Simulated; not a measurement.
# SiO2 (P3_121): Ru_Si, q = +1

Wanted: the geometry of Ru_Si at charge +1 in SiO2 (P3_121), and the states that it brings. We take a cell of 72 host atoms with 1 Si taken out and 1 Ru put in.

Calculated with an electronic-structure code; plane-wave PAW DFT, r2SCAN; relaxation and single points of a defect supercell at fixed charge in a uniform background.

### Step 1. The structure

The cell holds 72 atoms: 23 Si, 48 O and 1 Ru. Its edges and angles: a = 9.842 Å, b = 9.842 Å, c = 10.833 Å, α = 90.0°, β = 90.0°, γ = 120.0°. It derives from SiO2 (space group P3_121). Nearest the centre at fractional (0.266, 0.266, 0.500): Ru10 at 0.00 Å, O9 at 1.61 Å, O14 at 1.61 Å, O16 at 1.62 Å, O4 at 1.62 Å, Si30 at 3.06 Å, Si38 at 3.06 Å, Si12 at 3.06 Å. The cell carries charge +1.

The host's dielectric constants go in as inputs: (2.49, 2.49, 2.52) for the electrons alone, (4.64, 4.64, 4.86) with the ions, computed on the host (DFPT, PBEsol, on the r2SCAN cell), and a cell off the functional's own equilibrium shifts the ionic part.

The cell's shortest repeat is 9.8 Å.

The total moment is held at 3 μB.

### Step 2. Relaxing the atoms, r2SCAN

Each atom starts 0.05 Å or so off its site in a random direction: a symmetric start keeps its symmetry, and would miss off-centre moves and Jahn–Teller distortions. Forces are taken at one point at (¼, ¼, ¼). The cell holds 1 electron fewer than the neutral one, with a uniform background that keeps it neutral on the whole. The moment is locked at 3 μB to get this spin state; other moments, where tried, are runs of their own.

Input file qp1_M3.relax/input.yaml:

```yaml
crystal:
  lattice:
    - [9.84220413, 0.0, 0.0]
    - [-4.92110207, 8.52359881, 0.0]
    - [0.0, 0.0, 10.83306953]
  atoms:
    - { symbol: Si, position: [0.26551436, 0.26551436, 0.0] }
    - { symbol: Si, position: [0.0, 0.23448564, 0.33333333] }
    - { symbol: Si, position: [0.23448564, 0.0, 0.16666667] }
    - { symbol: O, position: [0.13451903, 0.2066065, 0.39229212] }
    - { symbol: O, position: [0.2933935, 0.42791253, 0.05895878] }
    - { symbol: O, position: [0.07208747, 0.36548097, 0.22562545] }
    - { symbol: O, position: [0.2066065, 0.13451903, 0.10770788] }
    - { symbol: O, position: [0.36548097, 0.07208747, 0.27437455] }
    - { symbol: O, position: [0.42791253, 0.2933935, 0.44104122] }
    - { symbol: Ru, position: [0.26551436, 0.26551436, 0.5], spin: 3.0 }
    - { symbol: Si, position: [0.0, 0.23448564, 0.83333333] }
    - { symbol: Si, position: [0.23448564, 0.0, 0.66666667] }
    - { symbol: O, position: [0.13451903, 0.2066065, 0.89229212] }
    - { symbol: O, position: [0.2933935, 0.42791253, 0.55895878] }
    - { symbol: O, position: [0.07208747, 0.36548097, 0.72562545] }
    - { symbol: O, position: [0.2066065, 0.13451903, 0.60770788] }
    - { symbol: O, position: [0.36548097, 0.07208747, 0.77437455] }
    - { symbol: O, position: [0.42791253, 0.2933935, 0.94104122] }
    - { symbol: Si, position: [0.26551436, 0.76551436, 0.0] }
    - { symbol: Si, position: [0.0, 0.73448564, 0.33333333] }
    - { symbol: Si, position: [0.23448564, 0.5, 0.16666667] }
    - { symbol: O, position: [0.13451903, 0.7066065, 0.39229212] }
    - { symbol: O, position: [0.2933935, 0.92791253, 0.05895878] }
    - { symbol: O, position: [0.07208747, 0.86548097, 0.22562545] }
    - { symbol: O, position: [0.2066065, 0.63451903, 0.10770788] }
    - { symbol: O, position: [0.36548097, 0.57208747, 0.27437455] }
    - { symbol: O, position: [0.42791253, 0.7933935, 0.44104122] }
    - { symbol: Si, position: [0.26551436, 0.76551436, 0.5] }
    - { symbol: Si, position: [0.0, 0.73448564, 0.83333333] }
    - { symbol: Si, position: [0.23448564, 0.5, 0.66666667] }
    - { symbol: O, position: [0.13451903, 0.7066065, 0.89229212] }
    - { symbol: O, position: [0.2933935, 0.92791253, 0.55895878] }
    - { symbol: O, position: [0.07208747, 0.86548097, 0.72562545] }
    - { symbol: O, position: [0.2066065, 0.63451903, 0.60770788] }
    - { symbol: O, position: [0.36548097, 0.57208747, 0.77437455] }
    - { symbol: O, position: [0.42791253, 0.7933935, 0.94104122] }
    - { symbol: Si, position: [0.76551436, 0.26551436, 0.0] }
    - { symbol: Si, position: [0.5, 0.23448564, 0.33333333] }
    - { symbol: Si, position: [0.73448564, 0.0, 0.16666667] }
    - { symbol: O, position: [0.63451903, 0.2066065, 0.39229212] }
    - { symbol: O, position: [0.7933935, 0.42791253, 0.05895878] }
    - { symbol: O, position: [0.57208747, 0.36548097, 0.22562545] }
    - { symbol: O, position: [0.7066065, 0.13451903, 0.10770788] }
    - { symbol: O, position: [0.86548097, 0.07208747, 0.27437455] }
    - { symbol: O, position: [0.92791253, 0.2933935, 0.44104122] }
    - { symbol: Si, position: [0.76551436, 0.26551436, 0.5] }
    - { symbol: Si, position: [0.5, 0.23448564, 0.83333333] }
    - { symbol: Si, position: [0.73448564, 0.0, 0.66666667] }
    - { symbol: O, position: [0.63451903, 0.2066065, 0.89229212] }
    - { symbol: O, position: [0.7933935, 0.42791253, 0.55895878] }
    - { symbol: O, position: [0.57208747, 0.36548097, 0.72562545] }
    - { symbol: O, position: [0.7066065, 0.13451903, 0.60770788] }
    - { symbol: O, position: [0.86548097, 0.07208747, 0.77437455] }
    - { symbol: O, position: [0.92791253, 0.2933935, 0.94104122] }
    - { symbol: Si, position: [0.76551436, 0.76551436, 0.0] }
    - { symbol: Si, position: [0.5, 0.73448564, 0.33333333] }
    - { symbol: Si, position: [0.73448564, 0.5, 0.16666667] }
    - { symbol: O, position: [0.63451903, 0.7066065, 0.39229212] }
    - { symbol: O, position: [0.7933935, 0.92791253, 0.05895878] }
    - { symbol: O, position: [0.57208747, 0.86548097, 0.22562545] }
    - { symbol: O, position: [0.7066065, 0.63451903, 0.10770788] }
    - { symbol: O, position: [0.86548097, 0.57208747, 0.27437455] }
    - { symbol: O, position: [0.92791253, 0.7933935, 0.44104122] }
    - { symbol: Si, position: [0.76551436, 0.76551436, 0.5] }
    - { symbol: Si, position: [0.5, 0.73448564, 0.83333333] }
    - { symbol: Si, position: [0.73448564, 0.5, 0.66666667] }
    - { symbol: O, position: [0.63451903, 0.7066065, 0.89229212] }
    - { symbol: O, position: [0.7933935, 0.92791253, 0.55895878] }
    - { symbol: O, position: [0.57208747, 0.86548097, 0.72562545] }
    - { symbol: O, position: [0.7066065, 0.63451903, 0.60770788] }
    - { symbol: O, position: [0.86548097, 0.57208747, 0.77437455] }
    - { symbol: O, position: [0.92791253, 0.7933935, 0.94104122] }
  host:
    repeats: [2, 2, 2]
    atoms:
      - { symbol: Si, position: [0.53102872, 0.53102872, 0.0] }
      - { symbol: Si, position: [0.0, 0.46897128, 0.66666667] }
      # ... 7 more atoms of the perfect host
total_charge: 1
basis:
  ecutwfc: 500
  xc_grid: 2
hamiltonian:
  xc: r2scan
  pseudopotentials: { kind: paw, paw: { folder: soft_1 } }
kpoints:
  mp_grid: { grid: [1, 1, 1], shift: [0.25, 0.25, 0.25] }
magnetization:
  spin_polarized: true
  initial_magnetization: 3
  spin_locking: { lock_magnetization: hard }
scf:
  occupations: { method: fixed }
  max_iter: 80
output:
  forces: true
  charged_corrections:
    epsilon: [2.49, 2.49, 2.52]
    static_epsilon: [4.64, 4.64, 4.86]
    defect_position: [0.265514, 0.265514, 0.5]
relax:
  f_tol: 0.02
  max_steps: 80
  random_displacement: { amplitude: 0.05, seed: 6160 }
checkpoint:
  write: "../qp1_M3.relax.run"
  compress: false
  write_wavefunctions: true
  write_every: 100000
```

On the command line:

```console
$ dft run input.yaml --threads 4 --pin off --max-ram 15073MiB --backend cpu --events-out ev --progress --plain --runs-dir out
```

Numbers of over 12 decimals in the logs are rounded to 6 here.

The log of the run:

```text
[... repeated set-up lines and file paths are left out, and long positions are rounded to six places ...]
Warning: This run holds its total moment fixed (magnetization.spin_locking.lock_magnetization: hard) and mixes its density by anderson or broyden (scf.mixing.algorithm, typed or taken by auto). [...]
Engine: dft, aarch64-unknown-linux-gnu
Pseudopotentials: kind: paw
Pseudopotential: Si, paw, valence charge 4, recommended cutoff 500 eV (meta_gga), soft_1/Si.paw
Pseudopotential: O, paw, valence charge 6, recommended cutoff 500 eV (meta_gga), soft_1/O.paw
Pseudopotential: Ru, paw, valence charge 16, recommended cutoff 500 eV (meta_gga), soft_1/Ru.paw
Functional definition: r2SCAN
  parameter k0 = 0.174
  parameter k1 = 0.065
  parameter a1 = 4.9479
  exchange = r2scan_x(k0 = k0, k1 = k1, a1 = a1)
  correlation = r2scan_c
Crystal: 72 atoms, lattice volume = 908.797 Å³
Basis set: ecut = 500 eV, 23025 PW (Γ), exchange–correlation on 144×144×160 points (8 copies of the dense FFT grid, shifted against one another)
Bands: 271, of which v1, the nominal top of the filled ones, is band 198 counted from 1 (197 counted from 0)
Symmetry: 1 space group operations
k-points: 1
Non-local potential: Si, projectors of the file, l = 0: 2, l = 1: 2, l = 2: 1
Non-local potential: O, projectors of the file, l = 0: 2, l = 1: 2, l = 2: 1
Non-local potential: Ru, projectors of the file, l = 0: 3, l = 1: 2, l = 2: 2, l = 3: 1
PAW form: soft (Blöchl's): semilocal exchange-correlation on the pseudo side does not see the compensation charge
PAW frozen core: Si, regenerated for the run's functional (the file was generated under x = pbe(κ = 0.804, μ = 0.219515), c = pbe(β = 0.066725))
PAW frozen core: O, regenerated for the run's functional (the file was generated under x = pbe(κ = 0.804, μ = 0.219515), c = pbe(β = 0.066725))
PAW frozen core: Ru, regenerated for the run's functional (the file was generated under x = pbe(κ = 0.804, μ = 0.219515), c = pbe(β = 0.066725))
PAW one-centre angular grid: Si, 302 points (default); XC on 160 Gauss nodes
PAW one-centre angular grid: O, 302 points (default); XC on 160 Gauss nodes
PAW one-centre angular grid: Ru, 590 points (default); XC on 160 Gauss nodes
Initial density: superposition of atomic densities (chi_scale 0.1, normalization cell, long waves kept (reshape's long-wave potential 0.27 eV rms))
Starting moments: Σ|m| = 3 μB on 1 of 72 sites
Initial wavefunctions: pseudopotential atomic-orbital guess
Functional: x = r2scan, c = r2scan; τ floored in thin density (d = 2e-4 eV/Å³)
SCF iter   1: F=—  HF=-47991.192891 eV  |F-HF|=—  |Δ(HF+E_count)|=         —  Δρ=6.93e-2 (↑6.93e-2 ↓6.71e-2)  dr2=1.49e2  dr2_τ=4.32e0  dr2_m=9.69e-1  M=3.000 μB ∫|m|=3.050 μB  β_m=1.20  ethr=3.10e-3  ⟨swp⟩=5.0  Hψ=1760  notcnv=0  defer=140
preconditioner: auto → Resta (q_TF=auto, 2.375 Å⁻¹)  ε∞=2.9  [insulator: Δε(μ)=0.419 eV  Ē_g=15.100 eV  n_scr=212 (ndim 8)  ℏωp=21.0 eV  f_vac=0.006  ε∞_Penn≈2.9]
spin=Collinear: Resta preconditioning applied to the charge; magnetization (m = ρ↑ − ρ↓) channel mixes plain (no charge-response kernel on spin).
SCF iter   2: F=—  HF=-47962.117351 eV  |F-HF|=—  |Δ(HF+E_count)|=    2.91e1  Δρ=3.33e-2 (↑3.33e-2 ↓3.30e-2)  dr2=3.80e1  dr2_τ=4.64e-1  dr2_m=1.66e-2  M=3.000 μB ∫|m|=3.078 μB  β_m=1.20  ethr=3.10e-3  ⟨swp⟩=3.0  Hψ=965  notcnv=0  defer=143  κ⁻¹=1.0e0(r=1)
SCF iter   3: F=—  HF=-47959.118683 eV  |F-HF|=—  |Δ(HF+E_count)|=    3.00e0  Δρ=1.67e-2 (↑1.66e-2 ↓1.67e-2)  dr2=5.27e0  dr2_τ=9.23e-2  dr2_m=4.52e-3  M=3.000 μB ∫|m|=3.109 μB  β_m=1.20  ethr=3.10e-3  ⟨swp⟩=2.5  Hψ=858  notcnv=0  defer=143  κ⁻¹=5.4e-2(r=2)
SCF iter   4: F=—  HF=-47959.722551 eV  |F-HF|=—  |Δ(HF+E_count)|=   6.04e-1  Δρ=1.04e-2 (↑1.04e-2 ↓1.04e-2)  dr2=1.70e0  dr2_τ=3.99e-2  dr2_m=1.45e-3  M=3.000 μB ∫|m|=3.093 μB  β_m=1.20  ethr=1.33e-3  ⟨swp⟩=2.5  Hψ=491  notcnv=0  defer=143  κ⁻¹=8.1e-3(r=3)
SCF iter   5: F=—  HF=-47960.023378 eV  |F-HF|=—  |Δ(HF+E_count)|=   3.01e-1  Δρ=2.00e-3 (↑2.00e-3 ↓1.92e-3)  dr2=9.68e-2  dr2_τ=2.88e-3  dr2_m=1.98e-3  M=3.000 μB ∫|m|=3.085 μB  β_m=1.20  ethr=4.31e-4  ⟨swp⟩=3.5  Hψ=806  notcnv=0  defer=143  κ⁻¹=1.0e-3(r=4)
SCF iter   6: F=—  HF=-47960.057414 eV  |F-HF|=—  |Δ(HF+E_count)|=   3.40e-2  Δρ=9.60e-4 (↑8.99e-4 ↓9.60e-4)  dr2=2.02e-2  dr2_τ=5.67e-4  dr2_m=1.08e-4  M=3.000 μB ∫|m|=3.081 μB  β_m=1.20  ethr=2.45e-5  ⟨swp⟩=3.0  Hψ=830  notcnv=0  defer=143  κ⁻¹=2.5e-4(r=5)
SCF iter   7: F=—  HF=-47960.065570 eV  |F-HF|=—  |Δ(HF+E_count)|=   8.16e-3  Δρ=6.10e-4 (↑6.10e-4 ↓5.96e-4)  dr2=7.99e-3  dr2_τ=2.21e-4  dr2_m=1.41e-5  M=3.000 μB ∫|m|=3.082 μB  β_m=1.20  ethr=5.13e-6  ⟨swp⟩=2.5  Hψ=559  notcnv=0  defer=143  κ⁻¹=3.7e-5(r=6)
SCF iter   8: F=—  HF=-47960.072519 eV  |F-HF|=—  |Δ(HF+E_count)|=   6.95e-3  Δρ=2.32e-4 (↑2.02e-4 ↓2.32e-4)  dr2=1.07e-3  dr2_τ=2.21e-5  dr2_m=1.68e-5  M=3.000 μB ∫|m|=3.083 μB  β_m=1.20  ethr=2.02e-6  ⟨swp⟩=2.0  Hψ=870  notcnv=0  defer=143  κ⁻¹=5.3e-6(r=7)
SCF iter   9: F=—  HF=-47960.073397 eV  |F-HF|=—  |Δ(HF+E_count)|=   8.78e-4  Δρ=8.62e-5 (↑8.62e-5 ↓8.47e-5)  dr2=1.81e-4  dr2_τ=3.72e-6  dr2_m=1.47e-6  M=3.000 μB ∫|m|=3.082 μB  β_m=1.20  ethr=2.71e-7  ⟨swp⟩=2.5  Hψ=816  notcnv=0  defer=143  κ⁻¹=1.7e-6(r=8)
[...]
relax step   9: F+E_penalty+E_count = -47969.30994022 eV  Δ(F+E_penalty+E_count) = -2.294e-4 eV  max|allowed force component| = 1.103e-2 eV/Å  Δτ_max = 0.0039 Å  (6 SCF iters, dr2 threshold 8.35e-7 eV, accepted)
[...]
relax step  10: F+E_penalty+E_count = -47969.30994030 eV  Δ(F+E_penalty+E_count) = -8.442e-8 eV  max|allowed force component| = 1.110e-2 eV/Å  Δτ_max = 0.0000 Å  (3 SCF iters, accepted)
NSCF: frozen V_eff on 1 k-points
the band table was solved once a step of the walk had ended and its energy, with any forces and stress, was formed, with the checks that follow a solve (2917 applications of the Hamiltonian). They found nothing against the state; [...]
iter 1 solved again at ethr=5.77e-12 eV; its pass at ethr=3.10e-3 eV (dr2=2.28e-8 eV) is discarded
SCF iter   1: F=—  HF=-47969.309940 eV  |F-HF|=—  |Δ(HF+E_count)|=         —  Δρ=1.05e-6 (↑1.05e-6 ↓7.96e-7)  dr2=2.29e-8  dr2_τ=4.93e-10  dr2_m=6.57e-10  M=3.000 μB ∫|m|=3.124 μB  β_m=1.20  ethr=5.77e-12  ⟨swp⟩=1.0  Hψ=1506  notcnv=0
SCF iter   2: F=-47969.309940 eV  HF=-47969.309940 eV  |F-HF|=8.19e-9  |Δ(HF+E_count)|=   7.39e-9  Δρ=7.40e-7 (↑7.40e-7 ↓6.54e-7)  dr2=1.41e-8  dr2_τ=1.51e-10  dr2_m=6.45e-11  M=3.000 μB ∫|m|=3.124 μB  ethr=5.77e-12  ⟨swp⟩=3.0  Hψ=1148  notcnv=0
SCF 11 converged in 2 iterations: F = -47969.309940 eV  dr2 = 1.41e-8
NSCF: frozen V_eff on 1 k-points
the band table was solved once a step of the walk had ended and its energy, with any forces and stress, was formed, with the checks that follow a solve (1881 applications of the Hamiltonian). They found nothing against the state; [...]
SCF converged after 2 iterations
Stability not checked: this state was not tested for a lower state beside it, because the mixer in use, unlike msr1, does not test its closes by its own steps (another_mixer; see scf.mixing.algorithm and scf.lower_state_search)
Magnetization: 3.0000 μB (199.0000 up, 196.0000 down)
Absolute magnetization: 3.1256 μB (∫|ρ↑−ρ↓|, with the PAW one-centre terms)
Spin contamination: 0.0106 ħ² per cell (⟨S²⟩ above its minimum at these occupations)
Per-site moments (μB) at R_I (Å): [(7.08994245888704e-6, 0.666676), (0.0023593, 0.659495), (4.711922309723851e-5, 0.663114), [... 69 left out ...]
Free energy (F): -47969.309940 eV
Harris-Foulkes:  -47969.309940 eV  (|F-HF|=8.19e-9)
Internal energy: -47969.309940 eV  (E = F + TS)
E sigma→0 (E₀):  -47969.309940 eV
Fermi energy:    3.399357 (↑ 3.399357, ↓ 2.256321) eV
--- Per-component energies (eV) ---
  E_band       = -2256.137556
  E_kinetic    = 9784.355654
  E_local      = -26094.354716  (includes V_loc(G=0)·N_el)
  E_nonlocal   = 3378.331963
  E_hartree    = 9607.463874
  E_xc         = -4817.038208
  E_vxc        = -6388.747300  (∫ρ·V_xc dr)
  E_paw        = -23399.073140  (= ΣΔE_a)
  E_vpaw       = -2553.254087  (= ΣTr[D̂ρ^β])
  E_aug_tail   = 0.013964  (compensation charges beyond the density's cutoff)
  E_vtau       = 402.590539  (kinetic-family band-sum trace: ∫τ·v_τ [+ j·A + Jᵃ·Aᵃ] dr)
  E_ewald      = -16425.407243
  E_core_change = -3.602088  (= ΣΔE_core)
  E_smearing   = -0.000000  (= −TS)
  E_closure    = 0.000000  (closes the sum)
  E_deformation_potential = 12.033371  (in the stress; not in F)
  Σ components = -47969.309940   (vs F -47969.309940, Δ=0.00e0)
--- Forces (eV/Å), atoms counted from 1 ---
  atom   1  Si    -0.00072218    -0.00126206    -0.00158528
  atom   2  Si    -0.00290709     0.00427793    -0.00540199
  [... 1 atom left out ...]
  atom   4  O     -0.00437612    -0.00130802    -0.00165877
  [... 4 atoms left out ...]
  atom   9  O     -0.00615313    -0.00230578     0.00454975
  atom  10  Ru     0.00562425     0.01116977     0.00431420
  [... 1 atom left out ...]
  atom  12  Si     0.00205220    -0.00046289     0.00766142
  [... 1 atom left out ...]
  atom  14  O      0.00214013    -0.00733729    -0.00549496
  [... 1 atom left out ...]
  atom  16  O      0.00317912    -0.00227460    -0.00202476
  [... 13 atoms left out ...]
  atom  30  Si    -0.00266618    -0.00314082     0.00337840
  [... 1 atom left out ...]
  atom  32  O      0.00327731    -0.00077974    -0.00671653
  [... 5 atoms left out ...]
  atom  38  Si    -0.00044758    -0.00424520    -0.00208698
  [... 34 atoms left out ...]
  max |Σ_I F_I| component: 1.23e-3 eV/Å
--- Charged-cell corrections in eV (Makov–Payne, q = +1.000 e, ε = [4.640, 4.640, 4.860]) ---
  F (periodic)     = -47969.309940  (uncorrected; the corrections below are reported, never added to it)
  E_corr1          = +0.447975  (monopole, q²α_M/2ε̄L, of the cell on which ε is isotropic)
  F Makov-Payne    = -47968.861966  (F + E_corr1; no measured alignment; for a localised charge, not one spread in a band: unchecked)
  no potential alignment in this run, which stands beside a crystal: run the host's input off dft write-host-input, and read the two finished runs by dft place-levels (neither reads a slab, a wire or a sheet, whose cell leaves a vacuum)
--- Band table (eV) ---
  k-point 0 ↑: bands = ["-74.5345", "-43.8560", "-43.7530", "-43.7404", [... 263 left out ...] "15.0707", "15.1171", "15.1775", "15.2063"]
  k-point 0 ↓: bands = ["-72.5697", "-42.0602", "-41.5564", "-41.5118", [... 263 left out ...] "15.0909", "15.1481", "15.2028", "15.2367"]
--- Relaxed structure (10 steps of the walk, 10 accepted, 0 SCFs on fresh bases) ---
  F+E_penalty+E_count = -47969.30994030 eV   max|allowed force component| = 1.110e-2 eV/Å
  atoms:
    - { symbol: Si, position: [0.272758, 0.272432, 0.000360] }
    - { symbol: Si, position: [-0.000325, 0.230910, 0.326657] }
    [... 1 atom left out ...]
    - { symbol: O, position: [0.146617, 0.200785, 0.370655] }
    [... 4 atoms left out ...]
    - { symbol: O, position: [0.451728, 0.274270, 0.438639] }
    - { symbol: Ru, position: [0.281779, 0.281267, 0.500427] }
    [... 1 atom left out ...]
    - { symbol: Si, position: [0.231147, -0.000801, 0.674178] }
    [... 1 atom left out ...]
    - { symbol: O, position: [0.274431, 0.451194, 0.561916] }
    [... 1 atom left out ...]
    - { symbol: O, position: [0.201133, 0.146263, 0.630286] }
    [... 13 atoms left out ...]
    - { symbol: Si, position: [0.218005, 0.517297, 0.680056] }
    [... 1 atom left out ...]
    - { symbol: O, position: [0.285952, 0.941470, 0.554507] }
    [... 5 atoms left out ...]
    - { symbol: Si, position: [0.517728, 0.217657, 0.320539] }
    [... 34 atoms left out ...]
```

Wall time 6.8 min (4 threads of Arm Neoverse V1, shared host); peak memory 3.7 GiB.

Relaxation path:

```csv
step,energy less that of the first step (eV),largest force component (eV/Å)
1,0.0000,11.2955
2,-7.0294,2.7282
3,-8.8379,1.1006
4,-9.0685,2.0975
5,-9.2237,0.2394
6,-9.2340,0.0522
7,-9.2355,0.0797
8,-9.2361,0.0480
9,-9.2364,0.0110
10,-9.2364,0.0111
```

The atoms that moved most (Å, from the sites as typed, ahead of the random displacement, the mean shift of all atoms taken out):

```csv
atom,dx,dy,dz,length
O9,0.328,-0.158,-0.030,0.365
O14,-0.302,0.203,0.028,0.365
Si38,0.257,-0.139,-0.142,0.325
Si30,-0.248,0.152,0.141,0.323
O40,0.255,-0.082,-0.129,0.297
O34,-0.198,0.179,0.128,0.296
O16,-0.112,0.105,0.241,0.286
O4,0.147,-0.045,-0.238,0.284
```

The largest force component ends at 0.0111 eV/Å, within the tolerance of 0.02 eV/Å. The energy fell by 9.24 eV, counted from the randomly displaced start.

Neighbours of Ru10 at the end:

```csv
atom,distance (Å)
O4,1.822
O16,1.822
O9,1.835
O14,1.835
Si12,3.180
Si2,3.182
Si30,3.322
Si38,3.322
```

(Continued in part 2 of 2.)

[Logs are printed without paths, hosts, clocks, repeated set-up lines and the standing remarks that a program may print on its own settings, such as how far it seeks lower states.]

[Hosts, paths, dates, database ids (printed as entryN), source tags and the programs' standing remarks are cut or masked in the printed files.]

[A defect's name tells the site on which it was built; relaxed atoms can leave that site.]

[For some hosts the program warned that the k-mesh of the response run may be too coarse for force constants and the static dielectric constant; such warnings are not shown here.]
